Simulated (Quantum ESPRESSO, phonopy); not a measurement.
# Power law against soft-mode law for the transverse optical mode of expanded KBr

## Problem

Potassium bromide is used for infrared windows. In this rocksalt crystal the transverse optical mode at the zone centre, in which the K and Br sublattices move against each other, sets the position of the strong far-infrared absorption. Alkali halides expand strongly on heating, so it is useful to know how far this frequency can be extrapolated in volume from a few calculated points.

The mode has been computed for the harmonic, static lattice at five volumes. V₀ is the reference volume of the series, where the pressure from the computed stress is zero to within 0.03 GPa. A sixth volume, v∗ = 1.085 in units of V₀, is withheld as a test.

| quantity | symbol | value | unit | origin |
| --- | --- | --- | --- | --- |
| withheld volume over V₀ | v^* | 1.085 | – | setting of the series |
| frequency at V₀ | ω_0 | 110.85 | cm⁻¹ | computed [1] |
| frequency at 0.98 V₀ (first fitted row) | ω_a | 116.18 | cm⁻¹ | computed [1] |
| frequency at 1.06 V₀ (last fitted row) | ω_b | 95.72 | cm⁻¹ | computed [1] |

[1] Computed: Quantum ESPRESSO runs, post-processed by phonopy 4.10.0, DFT PBE, scalar-relativistic, plane waves, GBRV ultrasoft pseudopotentials.

The two remaining fitted rows, at 1.02 and 1.04 V₀, have 105.70 and 100.57 cm⁻¹. The pressures from the computed stress at 0.98 and 1.02 V₀ are 0.36 and −0.27 GPa.

1. Find the Grüneisen parameter of a power law fitted to the five volumes, and decide whether it is really constant.
2. Predict the frequency at 1.085 V₀ from the power law, with its standard error.
3. Predict it again from a law in which ω² is linear in volume, and find the Grüneisen parameter which that law implies at V₀.
4. Find the pressure coefficient of the mode at V₀.
5. Decide which law predicts the withheld volume better, and why each one misses.

## Two laws for one force constant

The mode Grüneisen parameter is defined by

γ = −d ln ω / d ln V.

If γ is constant, integration gives the power law

ω = ω₀ (V/V₀)^(−γ),

which is a straight line of slope −γ when Y = 100 ln(ω/ω₀) is drawn against X = 100 ln(V/V₀).

The rival law starts from ω² as a force constant over a mass. The force constant is a short-range repulsive term less a long-range electrostatic one. If the first falls linearly with volume and the second hardly changes, Cochran's form follows:

ω² = ω₀² [1 − 2γ₀(V/V₀ − 1)].

It vanishes at V/V₀ = 1 + 1/(2γ₀). Differentiating it twice gives, at V₀,

dγ/d ln V = γ₀(1 + 2γ₀),

where the power law has zero. The rate at which γ changes therefore tells the two laws apart.

## The slope, and what the line leaves over

Fitted rows; u = X less its mean, w = Y less its mean; the sums of the last two columns are S_xx and S_xy (computed: Quantum ESPRESSO runs, post-processed by phonopy 4.10.0, DFT PBE, scalar-relativistic, plane waves, GBRV ultrasoft pseudopotentials):

| V/V₀ | ω (cm⁻¹) | P (GPa) | X | Y | u | w | u² | u·w |
| --- | --- | --- | --- | --- | --- | --- | --- | --- |
| 0.98 | 116.18 | 0.36 | −2.020 | 4.696 | −3.9618 | 9.5896 | 15.696 | −37.992 |
| 1 | 110.85 | 0.03 | 0.000 | 0.000 | −1.9418 | 4.8936 | 3.771 | −9.502 |
| 1.02 | 105.70 | −0.27 | 1.980 | −4.757 | 0.0382 | 0.1366 | 0.001 | 0.005 |
| 1.04 | 100.57 | −0.54 | 3.922 | −9.732 | 1.9802 | −4.8384 | 3.921 | −9.581 |
| 1.06 | 95.72 | −0.77 | 5.827 | −14.675 | 3.8852 | −9.7814 | 15.095 | −38.003 |
| sum |  |  | 9.709 | −24.468 |  |  | 38.484 | −95.073 |
| mean |  |  | 1.9418 | −4.8936 |  |  |  |  |

The least-squares slope and intercept are

−γ = S_xy/S_xx = −95.073/38.484 = −2.470

a = Ȳ + γX̄ = −4.8936 + 2.470 × 1.9418 = −0.0974

so the power law has γ = 2.47.

Residuals of the line, Y less (intercept + slope × X) (arithmetic):

| X | Y | line | residual |
| --- | --- | --- | --- |
| −2.020 | 4.696 | 4.8920 | −0.1960 |
| 0.000 | 0.000 | −0.0974 | 0.0974 |
| 1.980 | −4.757 | −4.9880 | 0.2310 |
| 3.922 | −9.732 | −9.7847 | 0.0527 |
| 5.827 | −14.675 | −14.4901 | −0.1849 |

The root of the sum of squared residuals over n − 2 = 3 is s = 0.21, in per cent of ω. The residuals are not random: both ends lie below the line and the middle lies above it. The cause is a γ that grows with volume. Between the first two rows Y falls by 4.696 while X rises by 2.020, so γ ≈ 2.3. Between the last two the changes are about 4.9 and 1.9, so γ is roughly 2.6. The midpoints of these intervals are about 6 apart in X, which gives

dγ/d ln V ≈ 0.3/0.06 ≈ 5.

The value 2.47 is thus an average over the fitted range.

## Extrapolating the power law

At the withheld volume

X∗ = 100 ln 1.085 = 8.158

a − γX∗ = −0.0974 − 20.15 = −20.25

ω∗_pow = 110.85 cm⁻¹ × exp(−0.2025) = 90.53 cm⁻¹.

The standard error of prediction, in per cent of ω, is

σ_pred = s √[1 + 1/n + (X∗ − X̄)²/S_xx]

σ_pred = 0.21 × √(1 + 1/5 + 38.64/38.484) = 0.31.

This formula treats the residuals as random scatter, and here they are mostly curvature. The drift of γ adds a term −½ × 5 × X²/100 ≈ −0.025 X² to Y. A straight line through nearly evenly spaced points absorbs all of it except −0.025 (u² − mean u²), where u = X − X̄ and the mean of u² is about 8. At the end rows, with u² near 16, this leaves −0.2, as the residuals show. At the withheld volume, with u² near 39, it leaves about −0.8. The power law should therefore come out roughly 0.8 % too high.

## Extrapolating the force constant

The line for ω² is drawn through the first and last fitted rows:

c = (95.72² − 116.18²)/(1.06 − 0.98) = −4335/0.08 = −54190 cm⁻²

ω∗_soft = √[95.72² − 54190 × (1.085 − 1.06)] = √(95.72² − 1355) = 88.36 cm⁻¹.

It would reach zero at

v_c = 1.06 + 95.72²/54190 = 1.23.

This is a measure of how fast the force constant falls, not a forecast of an instability. With v_c = 1 + 1/(2γ₀) it gives γ₀ ≈ 1/(2 × 0.23) ≈ 2.2 at V₀. The law then demands dγ/d ln V ≈ 2.2 × 5.4 ≈ 12, against about 5 in the fitted rows and zero in the power law.

## Response to pressure

From the pressures on either side of V₀,

B₀ = −dP/d ln V = (0.36 + 0.27)/ln(1.02/0.98) = 15.7 GPa

dω/dP = γω₀/B₀ = 2.47 × 110.85/15.7 = 17.4 cm⁻¹/GPa.

Two points bear on this value. The computed energies are lowest near 1.04 V₀ and not at V₀, so the pressures from the stress carry a nearly constant offset of about 0.5 GPa. It cancels almost entirely in the difference that gives B₀. The other point is that 2.47 is an average over the fitted range. The rows on either side of V₀ give a local γ of about 2.4, so the coefficient at V₀ comes out a few per cent too high.

## The withheld volume

| step | symbol | value | unit |
| --- | --- | --- | --- |
| slope, −γ | -γ | −2.470 | – |
| intercept | a | −0.0974 | – |
| scatter about the line | s | 0.21 | – |
| Grüneisen parameter of the power law | γ | 2.47 | – |
| X at the withheld volume | X^* | 8.158 | – |
| predicted frequency, power law | ω^*_pow | 90.53 | cm⁻¹ |
| standard error of Y at the withheld row, which is the error of ω in per cent | σ_pred | 0.31 | – |
| slope of ω² in V/V₀ between the first and last fitted rows | c | −54190 | cm⁻² |
| predicted frequency, soft-mode law | ω^*_soft | 88.36 | cm⁻¹ |
| volume over V₀ at which that law would reach zero | v_c | 1.23 | – |
| bulk modulus from the pressures at 0.98 and 1.02 V₀ | B_0 | 15.7 | GPa |
| pressure coefficient at V₀ | dω/dP | 17.4 | cm⁻¹/GPa |

| quantity | estimate | reference | unit | estimate less reference |
| --- | --- | --- | --- | --- |
| frequency at 1.085 V₀, power law | 90.53 | 89.73 (a) | cm⁻¹ | +0.80 (+0.9 %) |
| the same, soft-mode law | 88.36 | 89.73 (a) | cm⁻¹ | −1.4 (−1.5 %) |

(a) Full calculation of the withheld volume, by Quantum ESPRESSO runs, post-processed by phonopy 4.10.0, DFT PBE, scalar-relativistic, plane waves, GBRV ultrasoft pseudopotentials.

The power law predicts the withheld volume better: it is 0.80 cm⁻¹ too high, where the soft-mode law is 1.4 cm⁻¹ too low. The reference is a calculation at the same level as the fitted rows, so the misses belong to the laws and not to the functional.

The miss of the power law is nearly three times its standard error. The growth of γ accounts for about 0.8 of the 0.9 %, with the right sign.

The soft-mode law errs the other way because ω² does not fall linearly. From row to row ω drops by roughly 5.3, 5.2, 5.1 and 4.9 cm⁻¹. The drop in ω² is each of these times the sum of the two neighbouring frequencies, which also decreases, so the force constant falls ever more slowly and a straight line continued outward runs too low. A physical reason can be argued: the repulsion between ions decays roughly exponentially with distance, so each further expansion removes less of it.

The ranking does not come from the different ways of fitting. The soft-mode line passes exactly through the last fitted row, while the power law is already 0.18 % too high there.

## Where the power law holds

**Volume.** Between 0.98 and 1.06 V₀ the power law follows the computed frequencies to about a quarter of a per cent. Farther out the error grows roughly as the square of the distance from the centre of the data, and a γ that varies with volume must take over. Under sufficient compression KBr leaves the rocksalt structure, and the law for this mode ends there.

**Temperature.** A real crystal reaches expanded volumes by heating. The law then gives only the part of the shift due to expansion. The direct anharmonic coupling between phonons adds a shift and a broadening at fixed volume, and both grow in size with temperature.

**Field and size.** The result is for the transverse mode, without the macroscopic field. The longitudinal mode lies higher and needs its own γ. In grains much smaller than the infrared wavelength, surface charges move the absorption to a frequency between the two.

**Doping.** Light substitution leaves the law usable. In mixed crystals, changed masses and local force constants shift the mode as well, and volume alone no longer fixes its frequency.

Wall times in the study that this comes from, which may hold more runs than are used here (Quantum ESPRESSO's pw.x, PBE, KBr, 2 atoms, cutoff 40 Ry), all on 4 MPI ranks of Arm Neoverse V2, shared host:

| run | k-mesh | runs | wall time |
| --- | --- | --- | --- |
| cell relaxation | 6×6×6 | 1 | 23 s |
| SCF | 8×8×8 | 6 | 6.3 to 8 s each |

[Starting structures of one or more of these runs were taken from the Crystallography Open Database.]

[This study's Quantum ESPRESSO runs used version 7.5.]
